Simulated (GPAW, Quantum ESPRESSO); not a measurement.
The Ti L₃ edge of atom 1 in TiNCl (Pmmn), with 4 N at 2.01 Å and 2 Cl at 2.42 Å (distorted octahedral, site symmetry mm2), was computed in 2 ways: full core hole (charged cell) and no core hole. Program and functional: GPAW, LDA, Gaussian full width 0.9 eV up to 4 eV, rising linearly to 3.5 eV at 25 eV; cells of 6 and 24 atoms (the run without a hole in the smaller).

Each run is counted from its own lowest empty level or Fermi level and scaled to a mean of 1 over its first 20 eV.

```
E (eV)  run 1  run 2
  -2.0   0.00   0.00
  -1.5   0.00   0.00
  -1.0   0.02   0.00
  -0.5   0.80   0.02
   0.0   6.06   0.19
   0.5   9.57   1.29
   1.0   4.34   4.13
   1.5   3.15   6.21
   2.0   2.21   4.64
   2.5   1.68   2.20
   3.0   3.01   1.27
   3.5   2.97   2.49
   4.0   1.53   3.12
   4.5   0.62   2.55
   5.0   0.34   1.86
   5.5   0.29   1.24
   6.0   0.18   0.52
   6.5   0.06   0.16
   7.0   0.03   0.15
   7.5   0.07   0.21
   8.0   0.12   0.28
   8.5   0.18   0.32
   9.0   0.23   0.33
   9.5   0.25   0.33
  10.0   0.27   0.33
  10.5   0.29   0.34
  11.0   0.32   0.37
  11.5   0.34   0.41
  12.0   0.37   0.42
  12.5   0.37   0.40
  13.0   0.35   0.36
  13.5   0.32   0.32
  14.0   0.28   0.29
  14.5   0.26   0.26
  15.0   0.24   0.25
  15.5   0.22   0.24
  16.0   0.22   0.25
  16.5   0.23   0.26
  17.0   0.25   0.28
  17.5   0.27   0.29
  18.0   0.29   0.30
  18.5   0.30   0.30
  19.0   0.30   0.30
  19.5   0.30   0.31
  20.0   0.31   0.32
  20.5   0.31   0.32
  21.0   0.31   0.32
  21.5   0.31   0.32
  22.0   0.31   0.32
  22.5   0.31   0.31
  23.0   0.30   0.31
  23.5   0.30   0.30
  24.0   0.29   0.29
  24.5   0.28   0.28
  25.0   0.28   0.28
  25.5   0.28   0.28
  26.0   0.28   0.28
  26.5   0.28   0.28
  27.0   0.28   0.28
  27.5   0.28   0.28
  28.0   0.29   0.28
  28.5   0.29   0.28
  29.0   0.29   0.28
  29.5   0.28   0.27
  30.0   0.28   0.27
  30.5   0.28   0.28
  31.0   0.29   0.28
  31.5   0.30   0.29
  32.0   0.30   0.29
```

Question: Which run is which?

Run 1: full core hole (charged cell) (area from −2 to 6 eV 18.3, main maxima 0.4 eV (9.87) and 3.2 eV (3.30)). Run 2: no core hole (area from −2 to 6 eV 15.8, main maxima 1.5 eV (6.21), 3.9 eV (3.13) and 12.0 eV (0.42)). With each curve scaled to its own mean, the area from −2 to 6 eV with the hole is 18.3 against 15.8, and the centre of weight from −1 to 20 eV moves by -1.4 eV, while the pattern of peaks shifts by -1.0 eV: the hole pulls the absorber's empty states down.

Wall times of the underlying runs (GPAW, LDA, TiNCl, cutoff 500 eV), all on 4 MPI ranks of Arm Neoverse V1, shared host:

| run | atoms | k-mesh | spectrum's k-mesh | empty bands | core hole | wall time |
| --- | --- | --- | --- | --- | --- | --- |
| SCF | 6 | 8×6×3 | – | – | – | 23 s |
| core-level spectrum | 6 | 8×6×3 | 7×6×3 | 73 | – | 50 s |
| core-level spectrum | 24 | 3×3×3 | 4×4×4 | 280 | FCH | 19 min |

[Banner, clock and machine lines of the logs are left out without a mark of their own.]

[Logs are printed without paths, hosts, clocks, repeated set-up lines and the standing remarks that a program may print on its own settings, such as how far it seeks lower states.]

[Hosts, paths, dates, database ids (printed as entryN), source tags and the programs' standing remarks are cut or masked in the printed files.]

[Lists of maxima count a maximum above −3 eV only where it reaches 4 % of the highest in the window and stands out from its surroundings by 2 % of it (1.5 % where it reaches 55 %); shoulders and weaker maxima are passed over, and of the rest the first, up to two pre-edge ones and the few strongest are named.]

[This study's Quantum ESPRESSO runs used version 7.5.]
